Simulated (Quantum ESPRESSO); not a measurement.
# Strain and the band edges of GaN

Wanted: volume and shear deformation potentials of GaN, with elastic constants from the same runs. The cell was relaxed beforehand at this level; its volume lies 3.5 % under that of the starting entry.

Calculated with Quantum ESPRESSO 7.5; DFT LDA, scalar-relativistic, plane waves, PseudoDojo norm-conserving pseudopotentials.

### 1. Set-up

The structure is cubic, space group F-43m (No. 216). Conventional cell: a = 4.453 Å, b = 4.453 Å, c = 4.453 Å, α = 90.00°, β = 90.00°, γ = 90.00°. Nearest to Ga lie 4 N at 1.93 Å. Nearest to N lie 4 Ga at 1.93 Å. Farther neighbours and most contacts between anions are not listed.

### 2. Ground state

The self-consistent density of the unstrained cell, on which its band runs build.

The input, scf.in:

```
&CONTROL
  calculation = 'scf'
  prefix      = 'x'
  outdir      = './tmp'
  pseudo_dir  = './pseudo'
  tprnfor     = .true.
  tstress     = .true.
/
&SYSTEM
  ibrav       = 0
  nat         = 2
  ntyp        = 2
  ecutwfc     = 84.0
  occupations = 'fixed'
  nbnd        = 11
/
&ELECTRONS
  conv_thr         = 1.0d-12
  mixing_beta      = 0.7
  electron_maxstep = 100
/
ATOMIC_SPECIES
 Ga     69.7230  Ga.upf
 N      14.0070  N.upf
CELL_PARAMETERS angstrom
     0.000000000    2.226519994    2.226519994
     2.226519994    0.000000000    2.226519994
     2.226519994    2.226519994    0.000000000
ATOMIC_POSITIONS crystal
 Ga     0.000000000   0.000000000   0.000000000
 N      0.750000000   0.750000000   0.750000000
K_POINTS automatic
 10 10 10 0 0 0
```

The run is started by

```sh
OMP_NUM_THREADS=1 mpirun -n 4 pw.x -nk 4 -in scf.in > scf.out
```

The program printed:

```text
Program PWSCF v.7.5

     This program is part of the open-source Quantum ESPRESSO suite
     for quantum simulation of materials; please cite
         "P. Giannozzi et al., J. Phys.:Condens. Matter 21 395502 (2009);
         "P. Giannozzi et al., J. Phys.:Condens. Matter 29 465901 (2017);
         "P. Giannozzi et al., J. Chem. Phys. 152 154105 (2020);
     in publications or presentations arising from this work. More details at

     Message from routine setup:
[...]
Total force =     0.000000     Total SCF correction =     0.000000

     Computing stress (Cartesian axis) and pressure

          total   stress  (Ry/bohr**3)                   (kbar)     P=       -0.06
  -0.00000042   0.00000000   0.00000000           -0.06        0.00        0.00
   0.00000000  -0.00000042   0.00000000            0.00       -0.06        0.00
   0.00000000   0.00000000  -0.00000042            0.00        0.00       -0.06

     Writing all to output data dir ./tmp/x.save/ :
     XML data file, charge density, pseudopotentials, collected wavefunctions

   JOB DONE.
[key lines of the parts left out:]
!    total energy              =    -173.54946359 Ry
convergence has been achieved in  14 iterations
```

Wall time 7.1 s (4 MPI ranks of Arm Neoverse V1, shared host); peak memory 0.08 GiB; 28 s of CPU time.

This step gave:

```yaml
free_energy: -2361.2607 eV
energy_per_atom: -1180.6304 eV
volume_per_atom: 11.04 Å³
pressure: -0.006000 GPa
gap_on_the_ground_state_mesh: 2.009 eV
```

At this level the gap is 2.01 eV on the k-mesh of the self-consistent run, which can miss the band edges.

### 3. Curvature at the band edges

The curvature is taken from levels at small steps around each extremum, in 13 directions and at two step lengths.

The input, bands.in:

```
&CONTROL
  verbosity = 'high'
  calculation = 'bands'
  prefix      = 'x'
  outdir      = './tmp'
  pseudo_dir  = './pseudo'
/
&SYSTEM
  nbnd = 17
  ibrav       = 0
  nat         = 2
  ntyp        = 2
  ecutwfc     = 84.0
  occupations = 'fixed'
/
&ELECTRONS
  diago_full_acc = .true.
  diago_thr_init = 1.0d-9
  conv_thr         = 1.0d-12
  mixing_beta      = 0.7
  electron_maxstep = 100
/
ATOMIC_SPECIES
 Ga     69.7230  Ga.upf
 N      14.0070  N.upf
CELL_PARAMETERS angstrom
     0.000000000    2.226519994    2.226519994
     2.226519994    0.000000000    2.226519994
     2.226519994    2.226519994    0.000000000
ATOMIC_POSITIONS crystal
 Ga     0.000000000   0.000000000   0.000000000
 N      0.750000000   0.750000000   0.750000000
K_POINTS crystal
 106
   0.000000000  0.000000000  0.000000000 1
   0.000000000  0.002834893  0.002834893 1
   0.002834893  0.000000000  0.002834893 1
   0.002834893  0.002834893  0.000000000 1
   0.002004572  0.002004572  0.004009145 1
  -0.002004572  0.002004572  0.000000000 1
   0.002004572  0.004009145  0.002004572 1
  -0.002004572  0.000000000  0.002004572 1
      [... 98 more points cut here ...]
```

The run is started by

```sh
OMP_NUM_THREADS=1 mpirun -n 4 pw.x -nk 4 -in bands.in > bands.out
```

The program printed:

```text
[banner, memory and clock lines left out]
Program PWSCF v.7.5

     Atomic positions and unit cell read from directory:
     ./tmp/x.save/

     Message from routine setup:
     using ibrav=0 with symmetry is DISCOURAGED, use correct ibrav instead

     G-vector sticks info

     bravais-lattice index     =            0
     lattice parameter (alat)  =       5.9503  a.u.
     unit-cell volume          =     148.9726 (a.u.)^3
     number of atoms/cell      =            2
     number of atomic types    =            2
     number of electrons       =        18.00
[...]
k = 0.0040-0.0000 0.0000 (  1917 PWs)   bands (ev):

    -5.2859  -2.8733  -2.8733  -2.8733  -2.5254  -2.5254  10.8135  10.8145
[...]
29.7750

          k =-0.0000 0.0040 0.0000 (  1917 PWs)   bands (ev):

[...]
29.7750

          k = 0.0000-0.0000 0.0040 (  1917 PWs)   bands (ev):

[...]
29.7750

     [... levels at further points cut ...]
          k = 0.0087-0.0087-0.0087 (  1917 PWs)   bands (ev):

    -5.2841  -2.8731  -2.8731  -2.8728  -2.5254  -2.5254  10.7920  10.8130
    10.8130  12.8429  21.1912  21.2033  21.2033  28.6113  29.7199  29.7199
    29.7648

     XML data file, pseudopotentials, collected wavefunctions
```

It took 9.6 s on 4 MPI ranks; peak memory 0.09 GiB.

This step gave:

* gap: 2.009 eV
* least direct gap at the extrema: 2.009 eV

Principal masses from central differences at 0.008 and 0.03 1/Å; none where several bands meet, where no mass tensor could be fitted or where the gap at the point is too small for a parabola; 0.04 and 0.08 1/Å away from Γ, extrapolated to zero step, since the plane-wave count jumps with k. Band extrema:

```
      band  point  k1  k2  k3  valleys in the zone  degeneracy  E - E_VBM (eV)  direct gap there (eV)  m1 (m_e)  m2 (m_e)  m3 (m_e)  DOS mass of one valley (m_e)  conductivity mass (m_e)  non-parabolicity (1/eV)
conduction      Γ   0   0   0                    1           1           2.009                  2.009     0.181     0.181     0.181                         0.181                    0.181                        -
   valence      Γ   0   0   0                    1           3               0                  2.009         -         -         -                             -                        -                        -
```

The refined gap is 2.009 eV, within a few meV of the value on the ground-state mesh. The valence top is threefold here, which spin–orbit coupling would split.

### 4. Ground state of the strained cell: uniform, +1 %

Uniform scaling of the cell gives the volume potentials and the stiffness against it.

The cell differs from the one that the last finished run ended in (a 3.149 → 3.180 Å, b 3.149 → 3.180 Å, c 3.149 → 3.180 Å).

Changes to scf.in since step 2:

```diff
@@ -17,3 +17,3 @@
 &ELECTRONS
-  conv_thr         = 1.0d-12
+  conv_thr         = 1.0d-10
   mixing_beta      = 0.7
@@ -25,5 +25,5 @@
 CELL_PARAMETERS angstrom
-     0.000000000    2.226519994    2.226519994
-     2.226519994    0.000000000    2.226519994
-     2.226519994    2.226519994    0.000000000
+     0.000000000    2.248785194    2.248785194
+     2.248785194    0.000000000    2.248785194
+     2.248785194    2.248785194    0.000000000
 ATOMIC_POSITIONS crystal
@@ -32,2 +32,2 @@
 K_POINTS automatic
- 10 10 10 0 0 0
+ 8 8 8 0 0 0
```

The run is started by

```sh
OMP_NUM_THREADS=1 mpirun -n 4 pw.x -nk 4 -in scf.in > scf.out
```

The program printed:

```text
[banner, memory and clock lines left out]
Program PWSCF v.7.5

     Message from routine setup:
     using ibrav=0 with symmetry is DISCOURAGED, use correct ibrav instead

     G-vector sticks info

     bravais-lattice index     =            0
     lattice parameter (alat)  =       6.0098  a.u.
     unit-cell volume          =     153.4866 (a.u.)^3
     number of atoms/cell      =            2
     number of atomic types    =            2
     number of electrons       =        18.00
[...]
atom    2 type  2   force =     0.00000000   -0.00000000    0.00000000

     Total force =     0.000000     Total SCF correction =     0.000000

     Computing stress (Cartesian axis) and pressure

          total   stress  (Ry/bohr**3)                   (kbar)     P=      -56.87
  -0.00038658  -0.00000000  -0.00000000          -56.87       -0.00       -0.00
  -0.00000000  -0.00038658  -0.00000000           -0.00      -56.87       -0.00
  -0.00000000  -0.00000000  -0.00038658           -0.00       -0.00      -56.87

     XML data file, charge density, pseudopotentials, collected wavefunctions
[key lines of the parts left out:]
!    total energy              =    -173.54854238 Ry
convergence has been achieved in  11 iterations
```

The job ended after 4.3 s (4 MPI ranks; peak memory 0.27 GiB; 17 s of CPU time).

The run ends at a pressure of -5.69 GPa.

### 5. Strained cell: uniform, +1 %

The levels at the band extrema in this cell.

The input, bands.in:

```
&CONTROL
  verbosity = 'high'
  calculation = 'bands'
  prefix      = 'x'
  outdir      = './tmp'
  pseudo_dir  = './pseudo'
/
&SYSTEM
  nbnd = 17
  ibrav       = 0
  nat         = 2
  ntyp        = 2
  ecutwfc     = 84.0
  occupations = 'fixed'
/
&ELECTRONS
  diago_full_acc = .true.
  diago_thr_init = 1.0d-9
  conv_thr         = 1.0d-10
  mixing_beta      = 0.7
  electron_maxstep = 100
/
ATOMIC_SPECIES
 Ga     69.7230  Ga.upf
 N      14.0070  N.upf
CELL_PARAMETERS angstrom
     0.000000000    2.248785194    2.248785194
     2.248785194    0.000000000    2.248785194
     2.248785194    2.248785194    0.000000000
ATOMIC_POSITIONS crystal
 Ga     0.000000000   0.000000000   0.000000000
 N      0.750000000   0.750000000   0.750000000
K_POINTS crystal
 2
   0.000000000  0.000000000  0.000000000 1
   0.000000000  0.000000000  0.000000000 1
```

The run is started by

```sh
OMP_NUM_THREADS=1 mpirun -n 4 pw.x -nk 4 -in bands.in > bands.out
```

The program printed:

```text
[banner, memory and clock lines left out]
Program PWSCF v.7.5

     Atomic positions and unit cell read from directory:
     ./tmp/x.save/

     Message from routine setup:
     using ibrav=0 with symmetry is DISCOURAGED, use correct ibrav instead

     Message from routine divide_et_impera:
     suboptimal parallelization: some nodes have no k-points

     G-vector sticks info

     bravais-lattice index     =            0
     lattice parameter (alat)  =       6.0098  a.u.
     unit-cell volume          =     153.4866 (a.u.)^3
     number of atoms/cell      =            2
[...]
Davidson diagonalization with overlap

     Computing kpt #:     1  of     1 on this pool

     ethr =  1.00E-09,  avg # of iterations = 34.0

     End of band structure calculation

          k = 0.0000 0.0000 0.0000 (  1989 PWs)   bands (ev):

    -5.5149  -3.3238  -3.3238  -3.3238  -3.0070  -3.0070  10.3238  10.3238
    10.3238  12.1348  20.5188  20.5188  20.5188  27.7083  29.0565  29.0565
    29.0565

          k = 0.0000 0.0000 0.0000 (  1989 PWs)   bands (ev):

    -5.5149  -3.3238  -3.3238  -3.3238  -3.0070  -3.0070  10.3238  10.3238
    10.3238  12.1348  20.5188  20.5188  20.5188  27.7083  29.0565  29.0565
    29.0565

     XML data file, pseudopotentials, collected wavefunctions
```

Wall time 1.1 s (4 MPI ranks); peak memory 0.27 GiB; 4.3 s of CPU time.

From the highest filled level of the list; bands 1 to 9 are filled. Levels at the listed points:

```
k1  k2  k3  band 7 (eV)  band 8 (eV)  band 9 (eV)  band 10 (eV)  band 11 (eV)  band 12 (eV)
 0   0   0            0            0            0         1.811          10.2          10.2
 0   0   0            0            0            0         1.811          10.2          10.2
```

### 6. Ground state of the strained cell: uniform, -1 %

The same strain reversed: the difference of the two runs gives the linear term.

The cell differs from the one that the last finished run ended in (a 3.180 → 3.117 Å, b 3.180 → 3.117 Å, c 3.180 → 3.117 Å).

Changes to scf.in since step 4:

```diff
@@ -25,5 +25,5 @@
 CELL_PARAMETERS angstrom
-     0.000000000    2.248785194    2.248785194
-     2.248785194    0.000000000    2.248785194
-     2.248785194    2.248785194    0.000000000
+     0.000000000    2.204254794    2.204254794
+     2.204254794    0.000000000    2.204254794
+     2.204254794    2.204254794    0.000000000
 ATOMIC_POSITIONS crystal
```

The run is started by

```sh
OMP_NUM_THREADS=1 mpirun -n 4 pw.x -nk 4 -in scf.in > scf.out
```

The program printed:

```text
[banner, memory and clock lines left out]
Program PWSCF v.7.5

     Message from routine setup:
     using ibrav=0 with symmetry is DISCOURAGED, use correct ibrav instead

     G-vector sticks info

     bravais-lattice index     =            0
     lattice parameter (alat)  =       5.8908  a.u.
     unit-cell volume          =     144.5480 (a.u.)^3
     number of atoms/cell      =            2
     number of atomic types    =            2
     number of electrons       =        18.00
[...]
atom    2 type  2   force =     0.00000000    0.00000000   -0.00000000

     Total force =     0.000000     Total SCF correction =     0.000000

     Computing stress (Cartesian axis) and pressure

          total   stress  (Ry/bohr**3)                   (kbar)     P=       65.15
   0.00044290   0.00000000   0.00000000           65.15        0.00        0.00
   0.00000000   0.00044290  -0.00000000            0.00       65.15       -0.00
   0.00000000  -0.00000000   0.00044290            0.00       -0.00       65.15

     XML data file, charge density, pseudopotentials, collected wavefunctions
[key lines of the parts left out:]
!    total energy              =    -173.54847830 Ry
convergence has been achieved in  12 iterations
```

Elapsed: 4.5 s, on 4 MPI ranks; peak memory 0.27 GiB.

The run ends at a pressure of 6.52 GPa.

### 7. Strained cell: uniform, -1 %

Changes to bands.in since step 5:

```diff
@@ -26,5 +26,5 @@
 CELL_PARAMETERS angstrom
-     0.000000000    2.248785194    2.248785194
-     2.248785194    0.000000000    2.248785194
-     2.248785194    2.248785194    0.000000000
+     0.000000000    2.204254794    2.204254794
+     2.204254794    0.000000000    2.204254794
+     2.204254794    2.204254794    0.000000000
 ATOMIC_POSITIONS crystal
```

The run is started by

```sh
OMP_NUM_THREADS=1 mpirun -n 4 pw.x -nk 4 -in bands.in > bands.out
```

The program printed:

```text
[banner, memory and clock lines left out]
Program PWSCF v.7.5

     Atomic positions and unit cell read from directory:
     ./tmp/x.save/

     Message from routine setup:
     using ibrav=0 with symmetry is DISCOURAGED, use correct ibrav instead

     Message from routine divide_et_impera:
     suboptimal parallelization: some nodes have no k-points

     G-vector sticks info

     bravais-lattice index     =            0
     lattice parameter (alat)  =       5.8908  a.u.
     unit-cell volume          =     144.5480 (a.u.)^3
     number of atoms/cell      =            2
[...]
Davidson diagonalization with overlap

     Computing kpt #:     1  of     1 on this pool

     ethr =  1.00E-09,  avg # of iterations = 30.0

     End of band structure calculation

          k = 0.0000 0.0000 0.0000 (  1893 PWs)   bands (ev):

    -5.0477  -2.4113  -2.4113  -2.4113  -2.0294  -2.0294  11.3280  11.3280
    11.3280  13.5371  21.9065  21.9065  21.9065  29.5179  30.5169  30.5169
    30.5169

          k = 0.0000 0.0000 0.0000 (  1893 PWs)   bands (ev):

    -5.0477  -2.4113  -2.4113  -2.4113  -2.0294  -2.0294  11.3280  11.3280
    11.3280  13.5371  21.9065  21.9065  21.9065  29.5179  30.5169  30.5169
    30.5169

     XML data file, pseudopotentials, collected wavefunctions
```

Elapsed: 1.1 s, on 4 MPI ranks; peak memory 0.27 GiB.

From the highest filled level of the list; bands 1 to 9 are filled. Levels at the listed points:

```csv
k1,k2,k3,band 7 (eV),band 8 (eV),band 9 (eV),band 10 (eV),band 11 (eV),band 12 (eV)
0,0,0,0,0,0,2.209,10.58,10.58
0,0,0,0,0,0,2.209,10.58,10.58
```

### 8. Ground state of the strained cell: along z, +1 %

A stretch along z lowers the symmetry: it can split degenerate edges and shift valleys on the z axis against those on x and y.

The cell differs from the one that the last finished run ended in (a 3.117 → 3.165 Å, b 3.117 → 3.165 Å, c 3.117 → 3.149 Å, γ 60.0 → 59.7°).

Changes to scf.in since step 6:

```diff
@@ -25,5 +25,5 @@
 CELL_PARAMETERS angstrom
-     0.000000000    2.204254794    2.204254794
-     2.204254794    0.000000000    2.204254794
-     2.204254794    2.204254794    0.000000000
+     0.000000000    2.226519994    2.248785194
+     2.226519994    0.000000000    2.248785194
+     2.226519994    2.226519994    0.000000000
 ATOMIC_POSITIONS crystal
```

The run is started by

```sh
OMP_NUM_THREADS=1 mpirun -n 4 pw.x -nk 4 -in scf.in > scf.out
```

The program printed:

```text
[banner, memory and clock lines left out]
Program PWSCF v.7.5

     Message from routine setup:
     using ibrav=0 with symmetry is DISCOURAGED, use correct ibrav instead

     G-vector sticks info

     bravais-lattice index     =            0
     lattice parameter (alat)  =       5.9801  a.u.
     unit-cell volume          =     150.4623 (a.u.)^3
     number of atoms/cell      =            2
     number of atomic types    =            2
     number of electrons       =        18.00
[...]
atom    2 type  2   force =     0.00000000    0.00000000    0.00000000

     Total force =     0.000000     Total SCF correction =     0.000000

     Computing stress (Cartesian axis) and pressure

          total   stress  (Ry/bohr**3)                   (kbar)     P=      -19.97
  -0.00010539  -0.00000000  -0.00000000          -15.50       -0.00       -0.00
   0.00000000  -0.00010539  -0.00000000            0.00      -15.50       -0.00
   0.00000000  -0.00000000  -0.00019653            0.00       -0.00      -28.91

     XML data file, charge density, pseudopotentials, collected wavefunctions
[key lines of the parts left out:]
!    total energy              =    -173.54928942 Ry
convergence has been achieved in  12 iterations
```

Run time: 7.5 s. Hardware: 4 MPI ranks; peak memory 0.27 GiB; 30 s of CPU time.

The run ends at a pressure of -2.00 GPa.

### 9. Strained cell: along z, +1 %

Changes to bands.in since step 7:

```diff
@@ -26,5 +26,5 @@
 CELL_PARAMETERS angstrom
-     0.000000000    2.204254794    2.204254794
-     2.204254794    0.000000000    2.204254794
-     2.204254794    2.204254794    0.000000000
+     0.000000000    2.226519994    2.248785194
+     2.226519994    0.000000000    2.248785194
+     2.226519994    2.226519994    0.000000000
 ATOMIC_POSITIONS crystal
```

The run is started by

```sh
OMP_NUM_THREADS=1 mpirun -n 4 pw.x -nk 4 -in bands.in > bands.out
```

The program printed:

```text
[banner, memory and clock lines left out]
Program PWSCF v.7.5

     Atomic positions and unit cell read from directory:
     ./tmp/x.save/

     Message from routine setup:
     using ibrav=0 with symmetry is DISCOURAGED, use correct ibrav instead

     Message from routine divide_et_impera:
     suboptimal parallelization: some nodes have no k-points

     G-vector sticks info

     bravais-lattice index     =            0
     lattice parameter (alat)  =       5.9801  a.u.
     unit-cell volume          =     150.4623 (a.u.)^3
     number of atoms/cell      =            2
[...]
Davidson diagonalization with overlap

     Computing kpt #:     1  of     1 on this pool

     ethr =  1.00E-09,  avg # of iterations = 40.0

     End of band structure calculation

          k = 0.0000 0.0000 0.0000 (  1941 PWs)   bands (ev):

    -5.3625  -3.0306  -3.0213  -3.0213  -2.6892  -2.6854  10.6174  10.6660
    10.6660  12.5925  20.9631  20.9631  20.9900  28.3024  29.3126  29.6461
    29.6461

          k = 0.0000 0.0000 0.0000 (  1941 PWs)   bands (ev):

    -5.3625  -3.0306  -3.0213  -3.0213  -2.6892  -2.6854  10.6174  10.6660
    10.6660  12.5925  20.9631  20.9631  20.9900  28.3024  29.3126  29.6461
    29.6461

     XML data file, pseudopotentials, collected wavefunctions
```

Wall time 1.2 s (4 MPI ranks); peak memory 0.27 GiB.

From the highest filled level of the list; bands 1 to 9 are filled. Levels at the listed points:

| k1 | k2 | k3 | band 7 (eV) | band 8 (eV) | band 9 (eV) | band 10 (eV) | band 11 (eV) | band 12 (eV) |
| --- | --- | --- | --- | --- | --- | --- | --- | --- |
| 0 | 0 | 0 | -0.0485 | 0 | 0 | 1.927 | 10.3 | 10.3 |
| 0 | 0 | 0 | -0.0485 | 0 | 0 | 1.927 | 10.3 | 10.3 |

[end of part 1 of 2]

[Launcher and loader lines and one remark on files are left out of these logs.]

[Logs are printed without paths, hosts, clocks, repeated set-up lines and the standing remarks that a program may print on its own settings, such as how far it seeks lower states.]

[Hosts, paths, dates, database ids (printed as entryN), source tags and the programs' standing remarks are cut or masked in the printed files.]
